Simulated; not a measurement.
# Liquid ZrO2 at 3073 K (114 atoms): cost and accuracy of settings

One fixed geometry of liquid ZrO2 at 3073 K (114 atoms) is solved on a ladder of settings. A setting counts as converged where the r.m.s. difference of forces stays under 1 % of the r.m.s. force.

Main program and level: unnamed code; Kohn-Sham DFT, PBE, PAW (set soft_2), plane waves.

Measured values to set the calculation against. High-energy synchrotron X-ray diffraction on an aerodynamically levitated, laser-heated ZrO2 drop at 2,600-2,800 °C gave the total correlation function T(r) (“Atomic and electronic structures of an extremely fragile liquid”, 2014, PMC4284809): nearest Zr–O distance 2.1 Å at 3073 K.

Most raw output is cut from this account.

### 1. Starting point

The cell holds 114 atoms: 76 O and 38 Zr. Cell: a = 11.827 Å, b = 11.827 Å, c = 11.827 Å, α = 90.0°, β = 90.0°, γ = 90.0°. 114 atoms (76 O, 38 Zr) placed at random at 4.46 g/cm³, melted at 4500 K for 20 ps at fixed volume with the Morse and Coulomb pair potential with partial charges (Pedone, Malavasi, Menziani, Cormack and Segre, J. Phys. Chem. B 110, 11780 (2006)). Snapshot at the end of a hold of 20 ps at 3073 K and zero pressure.

Limits known from the start: The network of bonds at the start is that of the classical potential that made the cell, and needn't be the one that DFT or experiment would give. Only the Γ point is sampled in the main run, in a cell whose shortest periodic width is 12 Å.

### 2. Plane-wave single point

This run is the reference for what follows, at a cutoff of 420 eV.

Contents of input.yaml:

```yaml
crystal:
  lattice:
    - [11.82667, 0.0, 0.0]
    - [0.0, 11.82667, 0.0]
    - [0.0, 0.0, 11.82667]
  atoms:
    - { symbol: O, position: [0.65669, 0.71732, 0.31749] }
    - { symbol: O, position: [0.59834, 0.91215, 0.86089] }
    - { symbol: O, position: [0.15424, 0.29118, 0.00966] }
    - { symbol: O, position: [0.34399, 0.56905, 0.07427] }
    - { symbol: O, position: [0.20679, 0.19438, 0.61165] }
    - { symbol: O, position: [0.51607, 0.72699, 0.12406] }
    - { symbol: O, position: [0.72546, 0.31376, 0.85559] }
    - { symbol: O, position: [0.84815, 0.78864, 0.38826] }
    - { symbol: O, position: [0.98525, 0.72237, 0.97838] }
    - { symbol: O, position: [0.77752, 0.51637, 0.58369] }
    - { symbol: O, position: [0.57323, 0.58517, 0.74157] }
    - { symbol: O, position: [0.40218, 0.05889, 0.95573] }
    - { symbol: O, position: [0.63198, 0.08068, 0.01516] }
    - { symbol: O, position: [0.95525, 0.06929, 0.22906] }
    - { symbol: O, position: [0.06429, 0.02432, 0.67324] }
    - { symbol: O, position: [0.63432, 0.92379, 0.21548] }
    - { symbol: O, position: [0.72482, 0.78741, 0.0735] }
    - { symbol: O, position: [0.62054, 0.75571, 0.58615] }
    - { symbol: O, position: [0.4103, 0.29882, 0.05586] }
    - { symbol: O, position: [0.33047, 0.62603, 0.73635] }
    - { symbol: O, position: [0.06654, 0.39847, 0.63803] }
    - { symbol: O, position: [0.48056, 0.85101, 0.69825] }
    - { symbol: O, position: [0.50208, 0.94874, 0.38151] }
    - { symbol: O, position: [0.14209, 0.52996, 0.41576] }
    - { symbol: O, position: [0.97058, 0.27761, 0.21076] }
    - { symbol: O, position: [0.29276, 0.27399, 0.39517] }
    - { symbol: O, position: [0.17281, 0.11906, 0.19319] }
    - { symbol: O, position: [0.14128, 0.05121, 0.97248] }
    - { symbol: O, position: [0.06508, 0.22086, 0.79462] }
    - { symbol: O, position: [0.09536, 0.08144, 0.42125] }
    - { symbol: O, position: [0.55956, 0.43733, 0.22788] }
    - { symbol: O, position: [0.34899, 0.14603, 0.77925] }
    - { symbol: O, position: [0.65476, 0.03937, 0.48292] }
    - { symbol: O, position: [0.3235, 0.96337, 0.53633] }
    - { symbol: O, position: [0.58021, 0.70511, 0.91574] }
    - { symbol: O, position: [0.26646, 0.38508, 0.22269] }
    - { symbol: O, position: [0.25614, 0.46619, 0.8893] }
    - { symbol: O, position: [0.97313, 0.88022, 0.16729] }
    - { symbol: O, position: [0.6965, 0.9475, 0.66787] }
    - { symbol: O, position: [0.52261, 0.27445, 0.39742] }
    - { symbol: O, position: [0.95868, 0.45861, 0.35039] }
    - { symbol: O, position: [0.89088, 0.66447, 0.2446] }
    - { symbol: O, position: [0.44808, 0.14339, 0.23009] }
    - { symbol: O, position: [0.52645, 0.52936, 0.49667] }
    - { symbol: O, position: [0.32339, 0.43922, 0.59154] }
    - { symbol: O, position: [0.46467, 0.08978, 0.60099] }
    - { symbol: O, position: [0.89045, 0.29859, 0.69039] }
    - { symbol: O, position: [0.4263, 0.89489, 0.11446] }
    - { symbol: O, position: [0.9652, 0.62476, 0.51465] }
    - { symbol: O, position: [0.85751, 0.77216, 0.64504] }
    - { symbol: O, position: [0.30807, 0.73536, 0.26594] }
    - { symbol: O, position: [0.58588, 0.28088, 0.61332] }
    - { symbol: O, position: [0.32828, 0.71642, 0.91625] }
    - { symbol: O, position: [0.78359, 0.30927, 0.48027] }
    - { symbol: O, position: [0.7382, 0.18354, 0.31558] }
    - { symbol: O, position: [0.76105, 0.53452, 0.04867] }
    - { symbol: O, position: [0.25309, 0.73496, 0.56982] }
    - { symbol: O, position: [0.91331, 0.2736, 0.96746] }
    - { symbol: O, position: [0.42982, 0.3705, 0.7996] }
    - { symbol: O, position: [0.10569, 0.82881, 0.82109] }
    - { symbol: O, position: [0.82673, 0.09799, 0.7704] }
    - { symbol: O, position: [0.90112, 0.88173, 0.85926] }
    - { symbol: O, position: [0.53152, 0.47454, 0.94628] }
    - { symbol: O, position: [0.08258, 0.49361, 0.09839] }
    - { symbol: O, position: [0.75948, 0.6483, 0.78989] }
    - { symbol: O, position: [0.42668, 0.75344, 0.43825] }
    - { symbol: O, position: [0.02105, 0.29717, 0.4511] }
    - { symbol: O, position: [0.87776, 0.07985, 0.56388] }
    - { symbol: O, position: [0.89175, 0.05147, 0.0124] }
    - { symbol: O, position: [0.08643, 0.80742, 0.37196] }
    - { symbol: O, position: [0.8963, 0.52305, 0.88732] }
    - { symbol: O, position: [0.07302, 0.62802, 0.71016] }
    - { symbol: O, position: [0.27041, 0.99984, 0.31906] }
    - { symbol: O, position: [0.30062, 0.93598, 0.80245] }
    - { symbol: O, position: [0.17617, 0.90247, 0.08888] }
    - { symbol: O, position: [0.59078, 0.1331, 0.79623] }
    - { symbol: Zr, position: [0.81506, 0.83635, 0.22569] }
    - { symbol: Zr, position: [0.46549, 0.00178, 0.79981] }
    [... 30 atom lines left out ...]
    - { symbol: Zr, position: [0.64553, 0.77121, 0.75946] }
    - { symbol: Zr, position: [0.01946, 0.17339, 0.07065] }
    - { symbol: Zr, position: [0.30472, 0.04462, 0.10792] }
    - { symbol: Zr, position: [0.78103, 0.1714, 0.93831] }
    - { symbol: Zr, position: [0.26272, 0.10984, 0.46883] }
    - { symbol: Zr, position: [0.12688, 0.37847, 0.33827] }
kpoints:
  mp_grid: { grid: [1, 1, 1] }
hamiltonian:
  xc: pbe
scf:
  occupations: { method: fermi_dirac, width: 0.05 }
output:
  forces: true
  stress: true
  populations: true
  dos:
    method: { smearing: { sigma: 0.08 } }
    de: 0.1
    projected: { site_lists: { O: [O], Zr: [Zr] } }
  eigenvalues: true
  write_density: true
  write_potential: true
  volumetric_format: npy
```

Command:

```console
> dft run input.yaml --threads 8 --pin off --max-ram 15872MiB --backend cpu --events-out ev --progress --plain --runs-dir out
```

Elapsed: 12 s, on 8 threads of Intel Xeon 6975P-C (Granite Rapids), shared host; peak memory 2.7 GiB.

The run gave:

| Item | Value |
| --- | --- |
| free energy | -202252.0176 eV |
| free energy per atom | -1774.1405 eV/atom |
| SCF cycles | 13 |
| pressure | -9.597 GPa |
| r.m.s. force component | 1.424 eV/Å |
| longest force | 6.456 eV/Å |
| Fermi energy | 9.347 eV |
| gap (highest filled to lowest empty level) | 1.492 eV |
| spilling of the projection | 0.004698 |

The r.m.s. force component of 1.4 eV/Å and the pressure of -9.6 GPa set the scale for the differences below.

### 3. Own harder PAW set (930 eV)

The potentials are swapped, which tests an error that a higher cutoff doesn't remove. Both sets freeze the same number of core electrons. Besides, the cutoff goes from 420 to 930 eV.

This step: Kohn-Sham DFT, PBE, PAW (dft set), plane waves.

input.yaml, the sections that differ from step 2:

```yaml
hamiltonian:
  xc: pbe
  pseudopotentials: { kind: paw, source: dft }
output:
  forces: true
  stress: true
  populations: true
  dos:
    method: { smearing: { sigma: 0.1 } }
    de: 0.1
    projected: { site_lists: { O: [O], Zr: [Zr] } }
  eigenvalues: true
# crystal, kpoints, scf: as in step 2
```

It took 40 s on 8 threads; peak memory 7.9 GiB.

Keys that differ from the reference: hamiltonian.pseudopotentials.kind = "paw" and hamiltonian.pseudopotentials.source = "dft".

Forces differ from the reference by 2.2 meV/Å r.m.s., 0.16 % of their size. It took 40 s and 17 cycles; the reference's time can't be set against it, since the two runs asked for unlike analyses.

### 4. K-mesh 2×2×2

A denser mesh tests the sampling of the Brillouin zone.

This step: Kohn-Sham DFT, PBE, PAW (set soft_2), plane waves.

Changes to input.yaml since step 3:

```diff
@@ -8,6 +8,5 @@
 kpoints:
-  mp_grid: { grid: [1, 1, 1] }
+  mp_grid: { grid: [2, 2, 2] }
 hamiltonian:
   xc: pbe
-  pseudopotentials: { kind: paw, source: dft }
 scf:
```

Elapsed: 2.2 min, on 8 threads; peak memory 12 GiB.

The program notes that it cut back its work space to fit the memory limit.

Forces differ from the reference by 8.7 meV/Å r.m.s., 0.61 % of their size, within a tolerance of 1 %; the energy by -0.32 meV/atom and the gap by -0.033 eV. It took 2.2 min and 13 cycles; the reference's time can't be set against it, since the two runs asked for unlike analyses.

### 5. Functional LDA

LDA has no gradient correction and tends to overbind.

This step: Kohn-Sham DFT, LDA, PAW (set soft_2), plane waves.

Changes to input.yaml since step 4:

```diff
@@ -8,5 +8,5 @@
 kpoints:
-  mp_grid: { grid: [2, 2, 2] }
+  mp_grid: { grid: [1, 1, 1] }
 hamiltonian:
-  xc: pbe
+  xc: lda
 scf:
```

It took 11 s on 8 threads; peak memory 2.6 GiB; 76 s of CPU time.

Forces differ from the reference by 154 meV/Å r.m.s., 11 % of their size; the pressure by -8.6 GPa and the gap by -0.054 eV.

### 6. Cutoff 600 eV

A higher cutoff tests whether the basis of the reference is converged. It goes from 420 to 600 eV.

This step: Kohn-Sham DFT, PBE, PAW (set soft_2), plane waves.

input.yaml, the sections that differ from step 5:

```yaml
hamiltonian:
  xc: pbe
output:
  forces: true
  stress: true
  populations: true
  dos:
    method: { smearing: { sigma: 0.08 } }
    de: 0.1
    projected: { site_lists: { O: [O], Zr: [Zr] } }
  eigenvalues: true
basis:
  ecutwfc: "600 eV"
# crystal, kpoints, scf: as in step 5
```

Run time: 18 s. Hardware: 8 threads; peak memory 4.2 GiB.

Forces differ from the reference by 1.4 meV/Å r.m.s., 0.096 % of their size, well within a tolerance of 1 %; the energy by -3.9 meV/atom. It took 18 s and 13 cycles; the reference's time can't be set against it, since the two runs asked for unlike analyses.

### 7. Functional PBEsol

PBEsol restores the gradient expansion of exchange for slowly varying densities and usually gives shorter bonds in solids than PBE.

This step: Kohn-Sham DFT, PBEsol, PAW (set soft_2), plane waves.

input.yaml, the sections that differ from step 6:

```yaml
hamiltonian:
  xc: pbesol
output:
  forces: true
  stress: true
  populations: true
  dos:
    method: { smearing: { sigma: 0.1 } }
    de: 0.1
    projected: { site_lists: { O: [O], Zr: [Zr] } }
  eigenvalues: true
# crystal, kpoints, scf: as in step 6
# basis: removed
```

Elapsed: 12 s, on 8 threads; peak memory 2.7 GiB.

Forces differ from the reference by 85 meV/Å r.m.s., 6.0 % of their size; the pressure by -4.7 GPa and the gap by -0.022 eV.

### 8. Dispersion D4

Semilocal functionals miss long-range dispersion, so a term for it is added. Such a term doesn't depend on the density, so the levels stay.

This step: Kohn-Sham DFT, PBE+D4, PAW (set soft_2), plane waves.

input.yaml, the sections that differ from step 7:

```yaml
hamiltonian:
  xc: pbe
  dispersion: d4
output:
  forces: true
  stress: true
  populations: intrinsic
  dos:
    method: { smearing: { sigma: 0.15 } }
    de: 0.1
    projected: { site_lists: { O: [O], Zr: [Zr] } }
  eigenvalues: true
# crystal, kpoints, scf: as in step 7
```

Run time: 12 s. Hardware: 8 threads; peak memory 2.7 GiB.

Forces differ from the reference by 18 meV/Å r.m.s., 1.3 % of their size; the pressure by -2.0 GPa.

### 9. Another setting: scf.occupations.width = 0.025

Changed here: scf.occupations.width = 0.025.

This step: Kohn-Sham DFT, PBE, PAW (set soft_2), plane waves.

input.yaml, the sections that differ from step 8:

```yaml
hamiltonian:
  xc: pbe
scf:
  occupations: { method: fermi_dirac, width: 0.025 }
output:
  forces: true
  stress: true
  populations: true
  dos:
    method: { smearing: { sigma: 0.08 } }
    de: 0.1
    projected: { site_lists: { O: [O], Zr: [Zr] } }
  eigenvalues: true
# crystal, kpoints: as in step 8
```

It took 11 s on 8 threads; peak memory 2.7 GiB.

Forces differ from the reference by 0 meV/Å r.m.s., 0 % of their size. The change had no effect here: energy, forces and cycles are those of the reference.

### 10. Cost against change

Differences are against the plane-wave reference (Kohn-Sham DFT, PBE, PAW (set soft_2), plane waves), whose r.m.s. force component is 1.42 eV/Å. Energies are set beside the reference only for runs with its functional, potentials and electron count. The program adds a Pulay correction for the finite basis to its stress, so pressure follows the cutoff otherwise than in a code without one. Times are for 8 threads of Intel Xeon 6975P-C (Granite Rapids), shared host. The reference's time includes grids, which some other runs skip.

| run | Δ force, r.m.s. (meV/Å) | share of r.m.s. force (%) | Δ energy (meV/atom) | Δ pressure (GPa) | Δ gap (eV) | cycles | time | host memory (GiB) |
| --- | --- | --- | --- | --- | --- | --- | --- | --- |
| reference | - | - | - | - | - | 13 | 12 s | 2.7 |
| own harder PAW set (930 eV) | 2.21 | 0.156 | - | -0.0156 | -3.0e-4 | 17 | 40 s | 7.9 |
| k-mesh 2×2×2 | 8.65 | 0.608 | -0.321 | -1.0e-4 | -0.0327 | 13 | 2.2 min | 12 |
| functional LDA | 154 | 10.8 | - | -8.55 | -0.0543 | 13 | 11 s | 2.6 |
| cutoff 600 eV | 1.37 | 0.096 | -3.92 | -0.0109 | 2.0e-4 | 13 | 18 s | 4.2 |
| functional PBEsol | 85.0 | 5.97 | - | -4.71 | -0.0224 | 13 | 12 s | 2.7 |
| dispersion D4 | 18.2 | 1.28 | - | -2.02 | 0 | 13 | 12 s | 2.7 |
| scf.occupations.width = 0.025 | 0 | 0 | 0 | 0 | 0 | 13 | 11 s | 2.7 |

(Continued in part 2 of 2.)

[Logs are printed without paths, hosts, clocks, repeated set-up lines and the standing remarks that a program may print on its own settings, such as how far it seeks lower states.]

[Hosts, paths, dates, database ids (printed as entryN), source tags and the programs' standing remarks are cut or masked in the printed files.]
